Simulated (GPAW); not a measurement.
**MgTe (F-43m): ε∞ against the local-field cutoff**

The size of the dielectric matrix of MgTe (F-43m) is raised step by step, on the same bands.

Cell: a, b, c = 4.571, 4.571, 4.571 Å (primitive vectors), 2 atoms.

Method: GPAW 26.7.0, PBE, RPA, k-mesh 9×9×9, Lorentzian half width 0.15 eV.

Launch of the response step: `OMP_NUM_THREADS=1 python df.py`. The series took 3.0 min in all, its band step included, on 1 thread of Arm Neoverse V2, with other jobs on the host.

```tsv
cutoff (eV)	time of the step (s)	ε∞
20	9	5.0689
40	9	4.9722
60	10	4.9428
100	16	4.9345
150	33	?
```

The number of plane waves grows as cutoff^(3/2); a common extrapolation takes the result as linear in its inverse.

Working, on the rows shown:

| x = cutoff^(−3/2) (eV^−3/2) | y = ε∞ |
| --- | --- |
| 0.0111803 | 5.0689 |
| 0.00395285 | 4.9722 |
| 0.00215166 | 4.9428 |
| 0.001 | 4.9345 |

Means: x̄ = 0.0045712, ȳ = 4.9796. Σ(x − x̄)(y − ȳ) = 0.0008449, Σ(x − x̄)² = 6.267e-05. Slope = 0.0008449 / 6.267e-05 = 13.48; intercept = ȳ − slope · x̄ = 4.918. The line misses the rows shown by at most 0.0042.

Q: Predict the last column of the withheld row from the fit.

A: At x = 0.00054433 the line gives y = 4.9253. The run gave 4.9337, so the extrapolation is off by 0.0084, 6 % of the range in the table. Beyond its data the fit drifts from the curve.

Refitted with all rows, the slope is 13.12 and the intercept 4.921. The line reaches 4.921 at infinite cutoff, 0.3 % from the last run, while the last two runs differ by 0.02 %. ε∞ moves in steps as shells of reciprocal vectors enter, so the limit is good only to about the larger of these. Excitons are left out; PBE gaps are as a rule too small. The values come from a sum over the points of one k-mesh and carry its error, which grows as the direct gap shrinks. Spin-orbit coupling is left out.

[Logs are printed without paths, hosts, clocks, repeated set-up lines and the standing remarks that a program may print on its own settings, such as how far it seeks lower states.]
